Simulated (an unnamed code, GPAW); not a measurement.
## Optical response of a layer of SiSe2 (model structure)

A sheet has no bulk dielectric constant, so the results for SiSe2 (model structure) are given per area. The cell was made here by substitution or stacking, whether or not such a phase is known. The cell is first relaxed with the unnamed code.

Main program and level: GPAW 26.7.0; DFT, PBE, plane-wave PAW (GPAW data sets), scalar-relativistic, RPA, optical limit.

**1. The structure**

The cell holds 3 atoms: 2 Se and 1 Si. Cell: a = 3.558 Å, b = 3.558 Å, c = 29.505 Å, α = 90.0°, β = 90.0°, γ = 120.0°. All Sn replaced by Si in a single layer of SnSe2. Vacuum lies along c. The height across the vacuum is the one that the program set for its solve, not the one typed.

As a file:

```cif
data_structure
_symmetry_space_group_name_H-M 'P 1'
_symmetry_Int_Tables_number 1
_cell_length_a 3.5576
_cell_length_b 3.5576
_cell_length_c 29.5051
_cell_angle_alpha 90.000
_cell_angle_beta 90.000
_cell_angle_gamma 120.000
_cell_volume 323.40
loop_
_atom_site_label
_atom_site_type_symbol
_atom_site_fract_x
_atom_site_fract_y
_atom_site_fract_z
_atom_site_occupancy
Se1 Se 0.33333 0.66667 0.27458 1
Se2 Se 0.66667 0.33333 0.37126 1
Si3 Si 0.00000 0.00000 0.32292 1
```

**2. Relaxation**

Spectra hang on bond lengths, so the cell is first brought to its minimum.

This step: DFT, PBE, plane-wave PAW, default files, scalar-relativistic, relaxation (unnamed code).

input.yaml

```yaml
crystal:
  lattice:
    - [3.5576036888, 2.9e-09, 0.0]
    - [-1.7788018469, 3.0809751696, 0.0]
    - [0.0, 0.0, 19.055728]
  atoms:
    - { symbol: Se, position: [0.3333333333, 0.6666666667, 0.42515242] }
    - { symbol: Se, position: [0.6666666667, 0.3333333333, 0.57484758] }
    - { symbol: Si, position: [0.0, 0.0, 0.5] }
  periodic: [true, true, false]
kpoints:
  mp_grid: { grid: [7, 7, 1] }
scf:
  occupations: { method: fermi_dirac, width: 0.05 }
hamiltonian:
  xc: pbe
output:
  forces: true
  stress: true
relax:
  f_tol: 0.02
  max_steps: 50
  cell: {}
```

Started as:

```bash
dft run input.yaml --threads 1 --pin off --max-ram 4096MiB --backend cpu --events-out ev --progress --plain --runs-dir out
```

Numbers of over 12 decimals in the logs are rounded to 6 here.

Output:

```text
Warning: crystal.periodic: the lattice vector that does not repeat stood 0.000° off the slab's normal, 19.056 Å along it as the deck builds it. The run solves the slab on a vector along the normal, 29.505 Å long, with every atom where it was (on the deck's vector they left 16.20 Å outside them, and the widest stretch free of ions among them is 1.43 Å). A fractional position that the run reports is one of the run's ce [...]
crystal.periodic: the lattice vector that does not repeat stood 0.000° off the slab's normal, 19.056 Å along it as the deck builds it. The run solves the slab on a vector along the normal, 29.505 Å long, with every atom where it was (on the deck's vector they left 16.20 Å outside them, and the widest stretch free of ions among them is 1.43 Å). A fractional position that the run reports is one of the run's cell, which [...]
Engine: dft, aarch64-unknown-linux-gnu
Pseudopotentials: kind: paw
Pseudopotential: Se, paw, valence charge 16, recommended cutoff 420 eV (normal), Se.paw
Pseudopotential: Si, paw, valence charge 4, recommended cutoff 420 eV (normal), Si.paw
Functional definition: PBE
  parameter kappa = 0.804
  parameter beta = 0.066725
  exchange = pbe_x(kappa = kappa, mu = beta*pi^2/3)
  correlation = pbe_c(beta = beta)
Crystal: 3 atoms, lattice volume = 323.402 Å³
Basis set: ecut = 420 eV, 6273 PW (Γ), exchange–correlation on 48×48×400 points (8 copies of the dense FFT grid, shifted against one another)
Bands: 22, of which v1, the nominal top of the filled ones, is band 18 counted from 1 (17 counted from 0)
Symmetry: 12 space group operations
Space group: P-3m1 (ITA 164), of the structure as read, at distance tolerance 6.9e-5 Å
k-points: 8 of 49
Non-local potential: Se, projectors of the file, l = 0: 2, l = 1: 2, l = 2: 3, l = 3: 1
Non-local potential: Si, projectors of the file, l = 0: 2, l = 1: 2, l = 2: 2
PAW form: soft (Blöchl's): semilocal exchange-correlation on the pseudo side does not see the compensation charge
PAW one-centre angular grid: Se, 590 points (default); XC on 64 Gauss nodes
PAW one-centre angular grid: Si, 110 points (default); XC on 64 Gauss nodes
Initial density: superposition of atomic densities (neutral atoms: chi_scale 0, normalization atom), corrected by the library's trained network
Initial wavefunctions: pseudopotential atomic-orbital guess
Functional: x = pbe(κ = 0.804, μ = 0.219515), c = pbe(β = 0.066725)
SCF iter   1: F=—  HF=-11574.943959 eV  |F-HF|=—  |Δ(HF+E_count)|=         —  Δρ=8.87e-4  dr2=5.23e-3  ethr=1.77e-3  ⟨swp⟩=12.1  Hψ=1224  notcnv=0
preconditioner: auto → none  [insulator: Δε(μ)=0.674 eV  Ē_g=9.862 eV  σ=0.050 eV  W_gap=1.00  n_scr=16 (ndim 8)  ℏωp=8.3 eV  f_vac=0.773  D(μ)=0.01/eV (n_scr^D=0)  ε∞_Penn≈1.7]
SCF iter   2: F=—  HF=-11574.941861 eV  |F-HF|=—  |Δ(HF+E_count)|=   2.10e-3  Δρ=5.63e-4  dr2=2.67e-3  ethr=1.45e-5  ⟨swp⟩=3.9  Hψ=422  notcnv=0
SCF iter   3: F=—  HF=-11574.941703 eV  |F-HF|=—  |Δ(HF+E_count)|=   1.58e-4  Δρ=2.95e-4  dr2=3.25e-4  ethr=7.41e-6  ⟨swp⟩=2.8  Hψ=278  notcnv=0
SCF iter   4: F=—  HF=-11574.942100 eV  |F-HF|=—  |Δ(HF+E_count)|=   3.98e-4  Δρ=1.14e-4  dr2=3.12e-5  ethr=9.04e-7  ⟨swp⟩=3.0  Hψ=284  notcnv=0
SCF iter   5: F=—  HF=-11574.942139 eV  |F-HF|=—  |Δ(HF+E_count)|=   3.84e-5  Δρ=3.13e-5  dr2=1.95e-6  ethr=8.66e-8  ⟨swp⟩=3.4  Hψ=288  notcnv=0
SCF iter   6: F=—  HF=-11574.942145 eV  |F-HF|=—  |Δ(HF+E_count)|=   5.80e-6  Δρ=4.51e-6  dr2=1.22e-7  ethr=5.41e-9  ⟨swp⟩=3.1  Hψ=318  notcnv=0
SCF iter   7: F=-11574.942145 eV  HF=-11574.942145 eV  |F-HF|=2.25e-9  |Δ(HF+E_count)|=   3.60e-8  Δρ=1.53e-6  dr2=1.10e-8  ethr=2.78e-10  ⟨swp⟩=6.4  Hψ=761  notcnv=0
SCF 1 converged in 7 iterations: F = -11574.942145 eV  dr2 = 1.10e-8
  greatest PAW one-centre occupation: 1.000 electrons in one spin orbital (limit 2), on the Se atom at site 1 (counted from 0), in its partial waves of l = 2
relax step   1: F+E_penalty+E_count = -11574.94214466 eV  Δ(F+E_penalty+E_count) = +0.000e0 eV  max|allowed force component| = 1.087e-2 eV/Å  Δτ_max = 0.0000 Å  P = -1.468 N/m  Ω = 323.402 Å³  fix = [c, alpha, beta]  reactions: c +0.000 N/m  (7 SCF iters, dr2 threshold 1.00e-7 eV, accepted)
Crystal: 3 atoms, lattice volume = 313.862 Å³
Basis set: ecut = 420 eV, 6141 PW (Γ), exchange–correlation on 48×48×400 points (8 copies of the dense FFT grid, shifted against one another)
Initial density: handed on by an earlier stage of this run
Initial wavefunctions: those handed on with the density
iter 1 solved again at ethr=1.24e-5 eV; its pass at ethr=3.10e-3 eV (dr2=4.46e-3 eV) is discarded
SCF iter   1: F=—  HF=-11574.951897 eV  |F-HF|=—  |Δ(HF+E_count)|=         —  Δρ=9.77e-4  dr2=5.04e-3  ethr=1.24e-5  ⟨swp⟩=3.0  Hψ=1298  notcnv=0
preconditioner: auto → none  [insulator: Δε(μ)=0.556 eV  Ē_g=9.932 eV  σ=0.050 eV  W_gap=0.99  n_scr=16 (ndim 8)  ℏωp=8.4 eV  f_vac=0.769  D(μ)=0.04/eV (n_scr^D=0)  ε∞_Penn≈1.7]
SCF iter   2: F=—  HF=-11574.950551 eV  |F-HF|=—  |Δ(HF+E_count)|=   1.35e-3  Δρ=5.09e-4  dr2=1.78e-3  ethr=1.24e-5  ⟨swp⟩=3.0  Hψ=305  notcnv=0
SCF iter   3: F=—  HF=-11574.950308 eV  |F-HF|=—  |Δ(HF+E_count)|=   2.43e-4  Δρ=2.54e-4  dr2=6.59e-4  ethr=4.94e-6  ⟨swp⟩=3.0  Hψ=283  notcnv=0
SCF iter   4: F=—  HF=-11574.950161 eV  |F-HF|=—  |Δ(HF+E_count)|=   1.46e-4  Δρ=7.70e-5  dr2=1.03e-5  ethr=1.83e-6  ⟨swp⟩=3.0  Hψ=260  notcnv=0
SCF iter   5: F=—  HF=-11574.950149 eV  |F-HF|=—  |Δ(HF+E_count)|=   1.23e-5  Δρ=2.37e-5  dr2=2.03e-6  ethr=2.87e-8  ⟨swp⟩=3.2  Hψ=306  notcnv=0
SCF iter   6: F=-11574.950149 eV  HF=-11574.950149 eV  |F-HF|=1.18e-8  |Δ(HF+E_count)|=   5.73e-8  Δρ=2.83e-6  dr2=1.07e-8  ethr=8.33e-10  ⟨swp⟩=4.9  Hψ=968  notcnv=0
SCF 2 converged in 6 iterations: F = -11574.950149 eV  dr2 = 1.07e-8
relax step   2: F+E_penalty+E_count = -11574.95014917 eV  Δ(F+E_penalty+E_count) = -8.005e-3 eV  max|allowed force component| = 2.705e-1 eV/Å  Δτ_max = 0.0311 Å  P = -0.113 N/m  Ω = 313.862 Å³  energy of the carried Pulay correction = +1.458e-4 eV  fix = [c, alpha, beta]  reactions: c -0.000 N/m  (6 SCF iters, dr2 threshold 3.00e-7 eV, accepted)
Crystal: 3 atoms, lattice volume = 308.798 Å³
Basis set: ecut = 420 eV, 6009 PW (Γ), exchange–correlation on 48×48×400 points (8 copies of the dense FFT grid, shifted against one another)
iter 1 solved again at ethr=2.39e-5 eV; its pass at ethr=3.10e-3 eV (dr2=8.60e-3 eV) is discarded
SCF iter   1: F=—  HF=-11574.927783 eV  |F-HF|=—  |Δ(HF+E_count)|=         —  Δρ=1.72e-3  dr2=1.01e-2  ethr=2.39e-5  ⟨swp⟩=3.4  Hψ=1294  notcnv=0
preconditioner: auto → none  [insulator: Δε(μ)=0.672 eV  Ē_g=10.214 eV  σ=0.050 eV  W_gap=1.00  n_scr=16 (ndim 8)  ℏωp=8.5 eV  f_vac=0.773  D(μ)=0.01/eV (n_scr^D=0)  ε∞_Penn≈1.7]
SCF iter   2: F=—  HF=-11574.925846 eV  |F-HF|=—  |Δ(HF+E_count)|=   1.94e-3  Δρ=7.28e-4  dr2=3.19e-3  ethr=2.39e-5  ⟨swp⟩=2.2  Hψ=263  notcnv=0
SCF iter   3: F=—  HF=-11574.925468 eV  |F-HF|=—  |Δ(HF+E_count)|=   3.78e-4  Δρ=4.50e-4  dr2=1.28e-3  ethr=8.86e-6  ⟨swp⟩=3.5  Hψ=313  notcnv=0
SCF iter   4: F=—  HF=-11574.925254 eV  |F-HF|=—  |Δ(HF+E_count)|=   2.15e-4  Δρ=1.07e-4  dr2=1.91e-5  ethr=3.56e-6  ⟨swp⟩=2.2  Hψ=244  notcnv=0
SCF iter   5: F=—  HF=-11574.925200 eV  |F-HF|=—  |Δ(HF+E_count)|=   5.41e-5  Δρ=1.63e-5  dr2=2.03e-6  ethr=5.30e-8  ⟨swp⟩=4.2  Hψ=403  notcnv=0
SCF iter   6: F=-11574.925199 eV  HF=-11574.925199 eV  |F-HF|=1.21e-9  |Δ(HF+E_count)|=   3.56e-7  Δρ=2.79e-6  dr2=2.07e-8  ethr=8.33e-10  ⟨swp⟩=7.8  Hψ=782  notcnv=0
SCF 3 converged in 6 iterations: F = -11574.925199 eV  dr2 = 2.07e-8
relax step   3: F+E_penalty+E_count = -11574.92519927 eV  Δ(F+E_penalty+E_count) = +2.495e-2 eV  max|allowed force component| = 5.774e-1 eV/Å  Δτ_max = 0.0566 Å  P = +1.844 N/m  Ω = 308.798 Å³  energy of the carried Pulay correction = +2.249e-4 eV  fix = [c, alpha, beta]  (6 SCF iters, dr2 threshold 3.00e-7 eV, rejected (line search))
[...]
relax step   4: F+E_penalty+E_count = -11574.95593473 eV  Δ(F+E_penalty+E_count) = -5.786e-3 eV  max|allowed force component| = 7.625e-3 eV/Å  Δτ_max = 0.0217 Å  P = -0.064 N/m  Ω = 315.064 Å³  energy of the carried Pulay correction = +1.272e-4 eV  fix = [c, alpha, beta]  reactions: c -0.000 N/m  (9 SCF iters, accepted)
[...]
relax step   5: F+E_penalty+E_count = -11574.95596227 eV  Δ(F+E_penalty+E_count) = -2.754e-5 eV  max|allowed force component| = 3.548e-4 eV/Å  Δτ_max = 0.0003 Å  P = +0.000 N/m  Ω = 314.756 Å³  energy of the carried Pulay correction = +1.319e-4 eV  fix = [c, alpha, beta]  reactions: c +0.000 N/m  (5 SCF iters, dr2 threshold 6.28e-9 eV, accepted)
Initial wavefunctions: pseudopotential atomic-orbital guess (no wavefunctions were taken with the density)
iter 1 solved again at ethr=5.18e-7 eV; its pass at ethr=3.10e-3 eV (dr2=1.86e-4 eV) is discarded
SCF iter   1: F=—  HF=-11574.955872 eV  |F-HF|=—  |Δ(HF+E_count)|=         —  Δρ=6.12e-6  dr2=2.53e-8  ethr=5.18e-7  ⟨swp⟩=5.4  Hψ=1845  notcnv=0
eigensolver tolerance schedule: the retry pair's looser diagonalisation over-reported the residual by 7367.09 of it (diagonalisation noise at an unbounded share of the residual, at the tolerance the schedule requests for it); recorded, not acted on — ethr = c·dr2/N_el stays at c = 1.0e-1
SCF iter   2: F=—  HF=-11574.955839 eV  |F-HF|=—  |Δ(HF+E_count)|=   3.24e-5  Δρ=3.47e-6  dr2=3.46e-8  ethr=7.03e-11  ⟨swp⟩=5.2  Hψ=580  notcnv=0
SCF iter   3: F=—  HF=-11574.955839 eV  |F-HF|=—  |Δ(HF+E_count)|=   1.87e-8  Δρ=2.15e-6  dr2=3.05e-8  ethr=7.03e-11  ⟨swp⟩=3.5  Hψ=315  notcnv=0
SCF iter   4: F=—  HF=-11574.955839 eV  |F-HF|=—  |Δ(HF+E_count)|=   2.90e-9  Δρ=9.07e-7  dr2=4.81e-10  ethr=7.03e-11  ⟨swp⟩=2.2  Hψ=228  notcnv=0
SCF iter   5: F=—  HF=-11574.955839 eV  |F-HF|=—  |Δ(HF+E_count)|=   1.98e-9  Δρ=8.34e-8  dr2=1.06e-11  ethr=1.00e-12  ⟨swp⟩=8.1  Hψ=1256  notcnv=0
SCF iter   6: F=-11574.955839 eV  HF=-11574.955839 eV  |F-HF|=2.91e-11  |Δ(HF+E_count)|=  2.91e-11  Δρ=2.85e-8  dr2=3.65e-12  ethr=1.00e-12  ⟨swp⟩=6.8  Hψ=823  notcnv=0
SCF 6 converged in 6 iterations: F = -11574.955839 eV  dr2 = 3.65e-12
relax step   6: F+E_penalty+E_count = -11574.95583936 eV  Δ(F+E_penalty+E_count) = +1.229e-4 eV  max|allowed force component| = 3.746e-4 eV/Å  Δτ_max = 0.0000 Å  P = -0.000 N/m  Ω = 314.756 Å³  fix = [c, alpha, beta]  reactions: c -0.000 N/m  stress off target by 4.12e-4 N/m on what of the cell is left free  SCF on the basis re-selected at this cell (its energy is not comparable with the rows above)  (6 SCF iters)
basis re-selected at this cell: Δ(F+E_penalty+E_count) = +1.229e-4 eV, ΔP = -0.001 N/m vs the last step (what re-selecting the basis moved, of the pressure what is left beyond the Pulay correction that the steps carried, after the strain that the cell walked since its last selection, with what the two solves' SCF thresholds leave and, on support functions, any second-order correction that the steps lacked; it is no m [...]
SCF converged after 6 iterations
Free energy (F): -11574.955839 eV
Harris-Foulkes:  -11574.955839 eV  (|F-HF|=2.91e-11)
Internal energy: -11574.955458 eV  (E = F + TS)
E sigma→0 (E₀):  -11574.955649 eV
Entropy (-TS):   -0.000382 eV (-0.127 meV/atom)
Fermi energy:    -5.350680 eV
--- Per-component energies (eV) ---
  E_band       = -1233.868469
  E_kinetic    = 279.883190
  E_local      = -67842.482380  (includes V_loc(G=0)·N_el)
  E_nonlocal   = -1167.929678
  E_hartree    = 33652.562700
  E_xc         = -264.391298
  E_vxc        = -244.260501  (∫ρ·V_xc dr)
  E_paw        = -4334.903783  (= ΣΔE_a)
  E_vpaw       = 435.796911  (= ΣTr[D̂ρ^β])
  E_aug_tail   = -0.001209  (compensation charges beyond the density's cutoff)
  E_ewald      = 28102.307000
  E_smearing   = -0.000382  (= −TS)
  E_closure    = -0.000000  (closes the sum)
  Σ components = -11574.955839   (vs F -11574.955839, Δ=0.00e0)
--- Forces (eV/Å), atoms counted from 1 ---
  atom   1  Se     0.00000000     0.00000000    -0.00037461
  atom   2  Se    -0.00000000    -0.00000000     0.00037461
  atom   3  Si    -0.00000000    -0.00000000     0.00000000
  max |Σ_I F_I| component: 4.63e-18 eV/Å
--- 2D stress c σ (N/m, compression-positive) ---
       -0.000412       0.000000      -0.000000
        0.000000      -0.000412       0.000000
       -0.000000       0.000000      -0.000000
  P = ½ c Tr σ = -0.0004 N/m
--- Relaxed structure (5 steps of the walk, 4 accepted, 1 SCFs on fresh bases) ---
  F+E_penalty+E_count = -11574.95583936 eV   max|allowed force component| = 3.746e-4 eV/Å   (the final SCF, on the basis selected at the relaxed cell)
  cell:  # Å, volume = 314.7560 Å³
    - [3.509726, 2.8544366856138817e-9, 0]
    - [-1.754863, 3.039511, 0]
    - [0, 0, 29.505101]
  atoms:
    - { symbol: Se, position: [0.333333, 0.666667, 0.274273] }
    - { symbol: Se, position: [0.666667, 0.333333, 0.371573] }
    - { symbol: Si, position: [0, 0, 0.322923] }
```

Run time: 16 s. Hardware: 1 thread of Arm Neoverse V2, shared host; peak memory 0.46 GiB.

With the open boundary the program solves in a cell lengthened to 29.5 Å along the normal; volumes below are of that cell.

Relaxation path:

| step | energy less that of the first step (eV) | largest force component (eV/Å) | volume (Å³) |
| --- | --- | --- | --- |
| 1 | 0.0000 | 0.0109 | 323.40 |
| 2 | -0.0080 | 0.2705 | 313.86 |
| 3 | 0.0169 | 0.5774 | 308.80 |
| 4 | -0.0138 | 0.0076 | 315.06 |
| 5 | -0.0138 | 0.0004 | 314.76 |
| 6* | -0.0137 | 0.0004 | 314.76 |

Relaxation steps marked * repeat the geometry before them on a plane-wave basis chosen anew for their cell, so energy and pressure can jump there. Relaxation step 3 was tried and not accepted.

Forces are held to the 12 operations that the run works with; a distortion that breaks them can't arise in this run.

```csv
cell as run,before,after,change
a (Å),3.558,3.510,-1.3 %
b (Å),3.558,3.510,-1.3 %
```

Final coordinates:

```xyz
3
Lattice="3.5097 0.0000 0.0000 -1.7549 3.0395 0.0000 0.0000 0.0000 29.5051" Properties=species:S:1:pos:R:3
Se    0.0000    2.0263    8.0924
Se    1.7549    1.0132   10.9633
Si    0.0000    0.0000    9.5279
```

The relaxation ends with a largest force component of 3.8e-4 eV/Å.

(Continued in part 2 of 2.)

[Machine, clock and banner lines and Python warnings are left out of the logs.]

[Logs are printed without paths, hosts, clocks, repeated set-up lines and the standing remarks that a program may print on its own settings, such as how far it seeks lower states.]

[Hosts, paths, dates, database ids (printed as entryN), source tags and the programs' standing remarks are cut or masked in the printed files.]
